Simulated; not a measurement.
# Changed inputs in constrained RPA: LiVSe2 (P-3m1), part 2 of 2

Aim: hold the target of a cRPA run on LiVSe2 (P-3m1) and move one thing at a time.

Constrained RPA on LDA, plane waves, PAW.

So far. Step 4 (Changed: 3×3×2 mesh): On the V t2g shell, screening brings the on-site interaction from 14.2 eV down to U = 1.70 eV. Step 5 (Changed: smooth pair densities): On the V t2g shell, screening brings the on-site interaction from 13.7 eV down to U = 1.81 eV.

## Step 6: Changed: sums over states

The input, input.yaml:

```yaml
crystal:
  lattice:
    - [2.49907485, -1.0e-08, -2.49907488]
    - [-2.49907485, 2.49907488, 1.0e-08]
    - [3.72919722, 3.72919717, 3.72919717]
  atoms:
    - { symbol: Li, position: [0.0, 0.0, 0.5] }
    - { symbol: V, position: [0.0, 0.0, 0.0] }
    - { symbol: Se, position: [0.33333333, 0.66666667, 0.233269] }
    - { symbol: Se, position: [0.66666667, 0.33333333, 0.766731] }
kpoints:
  mp_grid: { grid: [12, 12, 4] }
hamiltonian:
  xc: lda
scf:
  occupations: { method: gaussian, width: 0.08 }
  n_extra_bands: 19
  max_iter: 150
output:
  crpa:
    kmesh: [6, 6, 4]
    target_bands: [v1, c2]
    projections: [{ species: V, l: d, shell: 3, orbitals: [dxz, dyz, dxy] }]
    accuracy: sum_over_states
    n_empty_bands: 48
    ecut_chi: 70
```

The run is started by

```
dft run input.yaml --threads 4 --pin off --max-ram 9216MiB --backend cpu --events-out ev --progress --plain --runs-dir out
```

Numbers of over 12 decimals in the logs are rounded to 6 here.

Output:

```text
[...]
Crystal: 4 atoms, lattice volume = 69.871 Å³
Basis set: ecut = 420 eV, 1335 PW (Γ)
Bands: 43, of which v1, the nominal top of the filled ones, is band 24 counted from 1 (23 counted from 0)
Symmetry: 12 space group operations
[...]
k-points: 69 of 576
[...]
χ-basis size per q: N_G = 84..105
[...]
U and J over all bands: no bound (output.crpa.accuracy: sum_over_states); those below are of the sums over the bands read on the sphere of ecut_chi, with what the atoms add
[...]
Site 1, 3D, 3 of 5 d orbitals (Wannier functions 1, 2, 3; wannier90's mr 2, 3, 5):
      screened: U = 1.9268 eV, U' = 1.1437 eV, J = 0.3818 eV
      bare: V = 13.6704 eV, V' = 12.7036 eV, J = 0.4642 eV
[...]
[key lines of the parts left out:]
SCF converged after 8 iterations
Free energy (F): -13832.181026 eV
Fermi energy:    10.192162 eV
```

The job ended after 28 s (4 threads of Arm Neoverse V1, shared host; peak memory 0.7 GiB; 1.7 min of CPU time).

This variant gives U = 1.93 eV against 1.79 eV. It is a finite sum over empty states with no bound on its error and stays out of the table below.

## Step 7: Changed: spin-orbit coupling, which the program doesn't serve

This step: constrained RPA on LDA with spin-orbit coupling, plane waves, PAW.

input.yaml: that of step 6 with these lines changed.

```diff
@@ -18,2 +18,5 @@
   max_iter: 150
+magnetization:
+  noncollinear: true
+  spin_orbit: true
 output:
@@ -23,4 +26 @@
     projections: [{ species: V, l: d, shell: 3, orbitals: [dxz, dyz, dxy] }]
-    accuracy: sum_over_states
-    n_empty_bands: 48
-    ecut_chi: 70
```

Output:

```text
Error: output.crpa with magnetization.noncollinear: true — the cRPA pipeline runs scalar-band solve channels only (unpolarised or collinear) — spinor oscillator elements are not implemented; use a collinear or unpolarised deck, or drop the output.crpa: request
```

Run time: 0.03 s. Hardware: 4 threads; peak memory 0.033 GiB.

The input was rejected at the start.

The program's message: “Error: output.crpa with magnetization.noncollinear: true — the cRPA pipeline runs scalar-band solve channels only (unpolarised or collinear) — spinor oscillator elements are not implemented; use a col …”

The fault put into this input: spin-orbit coupling, which the program doesn't serve.

## Step 8: Changed: potentials

This step: constrained RPA on LDA, plane waves, PAW.

input.yaml: that of step 7 with these lines changed.

```diff
@@ -14,2 +14,3 @@
   xc: lda
+  pseudopotentials: { kind: paw, source: dft }
 scf:
@@ -18,5 +19,2 @@
   max_iter: 150
-magnetization:
-  noncollinear: true
-  spin_orbit: true
 output:
```

Output:

```text
[...]
Crystal: 4 atoms, lattice volume = 69.871 Å³
Basis set: ecut = 840 eV, 3889 PW (Γ)
Bands: 43, of which v1, the nominal top of the filled ones, is band 24 counted from 1 (23 counted from 0)
Symmetry: 12 space group operations
[...]
k-points: 69 of 576
[...]
k-point 68: bands = [... 20 lower, 6.6367, 7.5120, 7.5120, 10.8587, 10.8587, 10.8857, 12.7065, 12.7065, ... 15 higher]
[...]
χ-basis size per q: N_G = 245..264
[...]
Site 1, 3D, 3 of 5 d orbitals (Wannier functions 1, 2, 3; wannier90's mr 2, 3, 5):
      screened: U = 1.7936 eV, U' = 1.1179 eV, J = 0.3256 eV
      screened, to within: U = 5.6e-3 eV, U' = 5.6e-3 eV, J = 1.5e-3 eV
      bare: V = 13.6649 eV, V' = 12.6983 eV, J = 0.4640 eV
[...]
[key lines of the parts left out:]
SCF converged after 11 iterations
Free energy (F): -13832.297448 eV
Fermi energy:    10.715232 eV
```

It took 12 min on 4 threads; peak memory 1.3 GiB.

This step gave:

```
U                                                 : 1.794 eV
U prime (inter-orbital)                           : 1.118 eV
J                                                 : 0.3256 eV
bare V                                            : 13.66 eV
bare J                                            : 0.4640 eV
stated bound on U                                 : 0.005592 eV
U over bare V                                     : 0.1313
electrons in the window                           : 2.000
head of the constrained inverse dielectric matrix : 0.07289
least eigenvalue of the projection's overlap      : 0.6367
target functions                                  : 3
bands in the sums                                 : 52
width of the target bands                         : 1.909 eV
weight of the projected orbitals in the window    : 0.8619
```

On the V t2g shell, screening brings the on-site interaction from 13.7 eV down to U = 1.79 eV.

## Step 9: Side by side

Times are wall times on 4 threads of Arm Neoverse V1, shared host, good to a factor of about two.

| run | bare V (eV) | U (eV) | J (eV) | bound on U (eV) | width (eV) | time |
| --- | --- | --- | --- | --- | --- | --- |
| target window | 13.67 | 1.794 | 0.327 | 0.0035 | 1.91 | 4.5 min |
| 6×6×2 mesh | 13.69 | 1.800 | 0.327 | 0.0035 | 1.91 | 84 s |
| 3×3×2 mesh | 14.16 | 1.699 | 0.341 | 0.0037 | 1.91 | 15 s |
| smooth pair densities | 13.67 | 1.810 | 0.336 | 0.0049 | 1.91 | 4.4 min |
| potentials | 13.66 | 1.794 | 0.326 | 0.0056 | 1.91 | 12 min |

## Step 10: What came out

```yaml
target_window: U 1.79 eV, J 0.33 eV
6x6x2_mesh: U 1.80 eV, J 0.33 eV
3x3x2_mesh: U 1.70 eV, J 0.34 eV
smooth_pair_densities: U 1.81 eV, J 0.34 eV
potentials: U 1.79 eV, J 0.33 eV
```

What this shows: 6×6×2 mesh moves U by +0.01 eV (within the solver's bounds, for the mean over orbitals) at 0.31 times the time. 3×3×2 mesh moves U by −0.10 eV at 0.057 times the time. Smooth pair densities moves U by +0.02 eV. Potentials moves U by −0.001 eV (within the solver's bounds, for the mean over orbitals) at 2.6 times the time. The printed bound covers the solver alone, not the mesh, and no denser mesh than the base was run. The parent state is non-magnetic and the interaction static (zero frequency); U depends on the window and the orbitals, so it belongs to this model alone.

[Paths, hosts, dates, memory and timing lines, banners, echoed tables and standing remarks are left out of the program output.]

[Logs are printed without paths, hosts, clocks, repeated set-up lines and the standing remarks that a program may print on its own settings, such as how far it seeks lower states.]

[Runs of the session that timed out or met a known fault of the program may be left out.]

[Hosts, paths, dates, database ids (printed as entryN), source tags and the programs' standing remarks are cut or masked in the printed files.]
